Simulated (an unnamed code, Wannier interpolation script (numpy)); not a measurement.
# BaHg: cost and accuracy of the Hall conductivities

Cheaper and tighter settings are run for BaHg. Which results move, and what do they cost?

Main program and level: unnamed code; PBEsol, plane waves, spinors with spin–orbit coupling; Wannier interpolation.

Report form: the programs' logs are mostly left out.

## 1. Starting point

Symmetry: Pm-3m, No. 221, cubic system. The conventional cell has a = 4.179 Å, b = 4.179 Å, c = 4.179 Å, α = 90.00°, β = 90.00°, γ = 90.00°. Ba has 8 Hg at 3.62 Å nearest. Hg has 8 Ba at 3.62 Å nearest. Farther neighbours are not listed.

Structure file:

```cif
data_structure
_symmetry_space_group_name_H-M 'Pm-3m'
_symmetry_Int_Tables_number 221
_cell_length_a 4.1788
_cell_length_b 4.1788
_cell_length_c 4.1788
_cell_angle_alpha 90.000
_cell_angle_beta 90.000
_cell_angle_gamma 90.000
_cell_volume 72.97
loop_
_atom_site_label
_atom_site_type_symbol
_atom_site_symmetry_multiplicity
_atom_site_Wyckoff_symbol
_atom_site_fract_x
_atom_site_fract_y
_atom_site_fract_z
_atom_site_occupancy
Ba1 Ba 1 a 0.00000 0.00000 0.00000 1
Hg1 Hg 1 b 0.50000 0.50000 0.50000 1
```

The cell is taken from the Materials Project. The cell comes from a database of computed structures and need not be a phase that has been made.

## 2. The state with spin–orbit coupling, the unnamed code

Without spin–orbit coupling the spin Hall conductivity of a non-magnetic crystal vanishes, so the run uses two-component states. It also sets the energy scale for the windows of the Wannier step. A path through the zone is solved too, as a test for the model.

File input.yaml:

```yaml
crystal:
  lattice:
    - [4.17876004, 0.0, 0.0]
    - [0.0, 4.17876004, 0.0]
    - [0.0, 0.0, 4.17876004]
  atoms:
    - { symbol: Ba, position: [0.0, 0.0, 0.0] }
    - { symbol: Hg, position: [0.5, 0.5, 0.5] }
kpoints:
  mp_grid: { grid: [4, 4, 4] }
  band_path:
    path:
      - [0.0, 0.0, 0.0]
      - [0.0, 0.5, 0.0]
      - [0.5, 0.5, 0.0]
      - [0.0, 0.0, 0.0]
      - [0.5, 0.5, 0.5]
      - [0.0, 0.5, 0.0]
    npoints: 15
scf:
  occupations: { method: fermi_dirac, width: 0.05 }
  n_extra_bands: 24
  max_iter: 120
hamiltonian:
  xc: pbesol
magnetization:
  noncollinear: true
  spin_orbit: true
output:
  write_bands: true
  eigenvalues: true
checkpoint:
  write: ck
```

Command:

```sh
$ dft run input.yaml --threads 2 --pin off --max-ram 5120MiB --backend cpu --events-out ev --progress --plain --runs-dir out
```

The job ended after 28 s (2 threads of Arm Neoverse V1, shared host; peak memory 0.62 GiB; 56 s of CPU time).

Numbers from this step:

```
Fermi energy : 9.928 eV
```

The run, held to time reversal, converged; its Fermi energy lies at 9.93 eV on this program's zero.

## 3. The Wannier set

The dense sums are done on a tight-binding model made from this coarse mesh. The frozen window covers the Fermi energy, where the model has to be best; the outer window reaches high to give the trial orbitals states to project on.

Trial orbitals: Ba 6s, Ba 6p, Ba 5d, Hg 6s, Hg 6p and Hg 5d (36 spinor functions). The windows are counted from the Fermi energy of the run before: outer to 23.0 eV above it, frozen to 2.0 eV.

input.yaml, the sections that differ from step 2:

```yaml
kpoints:
  mp_grid: { grid: [4, 4, 4] }
checkpoint:
  read: ck
output:
  wannier:
    kmesh: [3, 3, 3]
    projections:
      - { species: Ba, l: s, shell: 6 }
      - { species: Ba, l: p, shell: 6 }
      - { species: Ba, l: d, shell: 5 }
      - { species: Hg, l: s, shell: 6 }
      - { species: Hg, l: p, shell: 6 }
      - { species: Hg, l: d, shell: 5 }
    seedname: w
    disentanglement: { window: [1.71, 32.93], frozen_window: [1.71, 11.93] }
# crystal, scf, hamiltonian, magnetization: as in step 2
```

The job ended after 24 s (2 threads; peak memory 0.63 GiB; 47 s of CPU time).

The run warns that some states missed the solver's threshold; the test on the path below shows whether that reached the model.

The run wrote the overlaps, projections and energies for the next step.

## 4. Berry-phase sums

Now the model is summed over the zone. Several meshes show the convergence; the finer ones use the symmetry of the state to skip equivalent points.

A script picks the subspace from the projections, lowers the spread by a short descent, and takes spin and orbital operators from the orthonormalised projections. Pairs of states closer than 0.02 eV are damped in the spin and orbital sums (the key broadening serves the optics alone). Meshes are rounded to multiples of the Wannier mesh, and the results are averaged over the point group, which imposes its zeros and equalities. The tops of the windows are set anew from the energies on the Wannier mesh. The key l_leaves_out drops the listed p shells from the orbital operator. 

File berry.in:

```
seed = w
model = projections
fermi_energy = 9.92801
temperature = 300
threads = 2
electrons = 14
meshes = 18 18 18  39 39 39  60 60 60
reduce_mesh = true
outer_window = 1.71 32.28
frozen_window = 1.71 11.93
subspace_iterations = 15
spread_steps = 150
start = atomic
l_leaves_out = 2 5  # p shells of the metals
broadening = 0.05
bands_file = bands.tsv
path = 0 0 0  0 0.5 0  0.5 0.5 0  0 0 0  0.5 0.5 0.5  0 0.5 0
check_window = 1.5
```

Command:

```sh
$ python berry.py berry.in
```

It took 32 s on 2 threads; peak memory 0.24 GiB; 58 s of CPU time.

The model misses the run's bands near the Fermi energy by more than 50 meV r.m.s. or 400 meV, so its sums are not taken as properties.

This step gave:

* least singular value of the projections: 0.06437
* miss along the path near the Fermi energy, r.m.s.: 0.1398 eV
* miss along the path near the Fermi energy, largest: 0.5532 eV

## 5. The state with spin–orbit coupling, the unnamed code

The chain is run anew with the self-consistent mesh, the Wannier mesh and the top of the frozen window raised together, so their effects aren't told apart.

input.yaml, the sections that differ from step 3:

```yaml
kpoints:
  mp_grid: { grid: [5, 5, 5] }
  band_path:
    path:
      - [0.0, 0.0, 0.0]
      - [0.0, 0.5, 0.0]
      - [0.5, 0.5, 0.0]
      - [0.0, 0.0, 0.0]
      - [0.5, 0.5, 0.5]
      - [0.0, 0.5, 0.0]
    npoints: 15
output:
  write_bands: true
  eigenvalues: true
checkpoint:
  write: ck
# crystal, scf, hamiltonian, magnetization: as in step 3
```

Command:

```sh
$ dft run input.yaml --threads 2 --pin off --max-ram 5120MiB --backend cpu --events-out ev --progress --plain --runs-dir out
```

The job ended after 28 s (2 threads; peak memory 0.63 GiB; 56 s of CPU time).

Numbers from this step:

* Fermi energy: 10.01 eV

The run, held to time reversal, converged; its Fermi energy lies at 10.01 eV on this program's zero.

Against the run before, the free energy moves by -8.2 meV an atom.

## 6. Wannier functions

The Wannier step is made anew for this run.

Trial orbitals: Ba 6s, Ba 6p, Ba 5d, Hg 6s, Hg 6p and Hg 5d (36 spinor functions). The windows are counted from the Fermi energy of the run before: outer to 23.0 eV above it, frozen to 3.0 eV.

input.yaml, the sections that differ from step 5:

```yaml
kpoints:
  mp_grid: { grid: [5, 5, 5] }
checkpoint:
  read: ck
output:
  wannier:
    kmesh: [4, 4, 4]
    projections:
      - { species: Ba, l: s, shell: 6 }
      - { species: Ba, l: p, shell: 6 }
      - { species: Ba, l: d, shell: 5 }
      - { species: Hg, l: s, shell: 6 }
      - { species: Hg, l: p, shell: 6 }
      - { species: Hg, l: d, shell: 5 }
    seedname: w
    disentanglement: { window: [1.73, 33.01], frozen_window: [1.73, 13.01] }
# crystal, scf, hamiltonian, magnetization: as in step 5
```

Elapsed: 47 s, on 2 threads; peak memory 0.92 GiB.

The run warns that some states missed the solver's threshold; the test on the path below shows whether that reached the model.

The run wrote the overlaps, projections and energies for the next step.

## 7. Interpolation on dense meshes

The script again builds its own model from the overlaps and sums it.

File berry.in:

```
seed = w
model = projections
fermi_energy = 10.01055
temperature = 300
threads = 2
electrons = 14
meshes = 20 20 20  40 40 40  60 60 60
reduce_mesh = true
outer_window = 1.73 31.08
frozen_window = 1.73 13.01
subspace_iterations = 15
spread_steps = 150
start = atomic
broadening = 0.2
bands_file = bands.tsv
path = 0 0 0  0 0.5 0  0.5 0.5 0  0 0 0  0.5 0.5 0.5  0 0.5 0
check_window = 1.5
```

Command:

```sh
$ python berry.py berry.in
```

It took 36 s on 2 threads; peak memory 0.33 GiB; 64 s of CPU time.

Counting electrons on the dense mesh moves the Fermi energy by -98 meV from the typed one; the mesh and smearing of the self-consistent run and the miss of the model all enter. All sums of the script use the moved value.

The model follows the run's bands within 1.5 eV of the Fermi energy to 32 meV r.m.s. and 110 meV at worst, inside the 50 and 400 meV that were set as limits.

On the meshes from coarse to fine the spin Hall component z:xy at 300 K reads 65, 64 and 63 (hbar/e) S/cm. The last step changes it by under 1 %, so at the Fermi energy the sum has settled for this model.

## 8. Self-consistent run, the unnamed code

The chain is run anew with the self-consistent mesh and the top of the frozen window raised together, so their effects aren't told apart.

input.yaml, the sections that differ from step 6:

```yaml
kpoints:
  mp_grid: { grid: [7, 7, 7] }
  band_path:
    path:
      - [0.0, 0.0, 0.0]
      - [0.0, 0.5, 0.0]
      - [0.5, 0.5, 0.0]
      - [0.0, 0.0, 0.0]
      - [0.5, 0.5, 0.5]
      - [0.0, 0.5, 0.0]
    npoints: 15
output:
  write_bands: true
  eigenvalues: true
checkpoint:
  write: ck
# crystal, scf, hamiltonian, magnetization: as in step 6
```

Command:

```sh
$ dft run input.yaml --threads 2 --pin off --max-ram 5120MiB --backend cpu --events-out ev --progress --plain --runs-dir out
```

It took 32 s on 2 threads; peak memory 0.62 GiB; 63 s of CPU time.

This step gave:

- Fermi energy: 9.830 eV

The run, held to time reversal, converged; its Fermi energy lies at 9.83 eV on this program's zero.

Against the run before, the free energy moves by -8.4 meV an atom.

## 9. Wannier functions

Trial orbitals: Ba 6s, Ba 6p, Ba 5d, Hg 6s, Hg 6p and Hg 5d (36 spinor functions). The windows are counted from the Fermi energy of the run before: outer to 23.0 eV above it, frozen to 4.0 eV.

input.yaml, the sections that differ from step 8:

```yaml
kpoints:
  mp_grid: { grid: [7, 7, 7] }
checkpoint:
  read: ck
output:
  wannier:
    kmesh: [4, 4, 4]
    projections:
      - { species: Ba, l: s, shell: 6 }
      - { species: Ba, l: p, shell: 6 }
      - { species: Ba, l: d, shell: 5 }
      - { species: Hg, l: s, shell: 6 }
      - { species: Hg, l: p, shell: 6 }
      - { species: Hg, l: d, shell: 5 }
    seedname: w
    disentanglement: { window: [1.74, 32.83], frozen_window: [1.74, 13.83] }
# crystal, scf, hamiltonian, magnetization: as in step 8
```

The job ended after 51 s (2 threads; peak memory 0.94 GiB; 98 s of CPU time).

The run warns that some states missed the solver's threshold; the test on the path below shows whether that reached the model.

The run wrote the overlaps, projections and energies for the next step.

## 10. Berry-phase sums

File berry.in:

```
seed = w
model = projections
fermi_energy = 9.82959
temperature = 300
threads = 2
electrons = 14
meshes = 20 20 20  40 40 40  60 60 60
reduce_mesh = true
outer_window = 1.74 31.08
frozen_window = 1.74 13.83
subspace_iterations = 15
spread_steps = 150
start = atomic
broadening = 0.1
bands_file = bands.tsv
path = 0 0 0  0 0.5 0  0.5 0.5 0  0 0 0  0.5 0.5 0.5  0 0.5 0
check_window = 1.5
```

Command:

```sh
$ python berry.py berry.in
```

Wall time 36 s (2 threads); peak memory 0.33 GiB.

Counting electrons on the dense mesh moves the Fermi energy by +85 meV from the typed one; the mesh and smearing of the self-consistent run and the miss of the model all enter. All sums of the script use the moved value.

The model follows the run's bands within 1.5 eV of the Fermi energy to 36 meV r.m.s. and 134 meV at worst, inside the 50 and 400 meV that were set as limits.

On the meshes from coarse to fine the spin Hall component z:xy at 300 K reads 59, 58 and 57 (hbar/e) S/cm. The last step changes it by about 1 %, so at the Fermi energy the sum has settled for this model.

## 11. Trends

```tsv
run	spin Hall conductivity ((hbar/e) S/cm)	miss along the path near the Fermi energy, r.m.s. (eV)	core-minutes
420 eV, SCF 5×5×5, Wannier 4×4×4	63	0.0324	3.7
420 eV, SCF 7×7×7, Wannier 4×4×4	57	0.0365	3.9
```

The runs together, line z:xy. Table of spin Hall conductivity, z:xy by shift of the Fermi energy, zero at the neutral filling; values in (hbar/e) S/cm:

```tsv
shift of the Fermi energy (eV)	420 eV, SCF 5×5×5, Wannier 4×4×4	420 eV, SCF 7×7×7, Wannier 4×4×4
-1.50	-1.1	-0.7
-1.40	6.4	6.8
-1.35	12.6	12.9
-1.25	27.6	27.6
-1.20	35.3	35
-1.10	48.6	48.1
-1.00	53.6	53.3
-0.95	42.4	42.6
-0.85	10.2	12
-0.75	-6	-3.4
-0.70	-11.3	-8.5
-0.60	-17	-14.6
-0.55	-17.6	-15.8
-0.45	-12.5	-12.7
-0.35	2.6	-0.4
-0.30	11.5	7.6
-0.20	28.6	23.3
-0.10	45.8	39.8
-0.05	54.2	48.1
0.00	63.2	57.2
0.05	71.9	66.1
0.10	80.7	75.3
0.20	100	95.7
0.30	125	121
0.35	141	138
0.45	188	187
0.55	245	246
0.60	273	275
0.70	315	315
0.75	300	294
0.85	114	84.2
0.95	-45.9	-53.3
1.00	-48.1	-50.8
1.10	-19.9	-18.3
1.20	-5	-4
1.25	-18.7	-17.5
1.35	32.6	29.3
1.40	20	18.5
1.50	-39.6	-40.1
```

## 12. Outcome

| Item | Value |
| --- | --- |
| spin Hall conductivity z:xy, 420 eV, SCF 5×5×5, Wannier 4×4×4 | 63 (hbar/e) S/cm |
| spin Hall conductivity z:xy, 420 eV, SCF 7×7×7, Wannier 4×4×4 | 57 (hbar/e) S/cm |

Runs whose values don't stand are left out. From the first to the last of the runs compared the spin Hall conductivity goes from 63 to 57 (hbar/e) S/cm, at 1.1 times the cost; the last two still differ by 6, so even the tightest is not shown to be converged. Only the intrinsic part is computed; wherever there are carriers, scattering adds side-jump and skew parts of either sign. The cell comes from a database of computed structures and need not be a phase that has been made.

[Logs and program files are shortened in this print: banners, set-up blocks, solver, clock and traceback lines can be left out without a mark of their own.]

[Logs are printed without paths, hosts, clocks, repeated set-up lines and the standing remarks that a program may print on its own settings, such as how far it seeks lower states.]

[Hosts, paths, dates, database ids (printed as entryN), source tags and the programs' standing remarks are cut or masked in the printed files.]

[Where a cell is said to come from a database of computed structures, the database is the Materials Project.]

[Lattice constants of own cells that a recipe calls measured were typed without a cited source.]
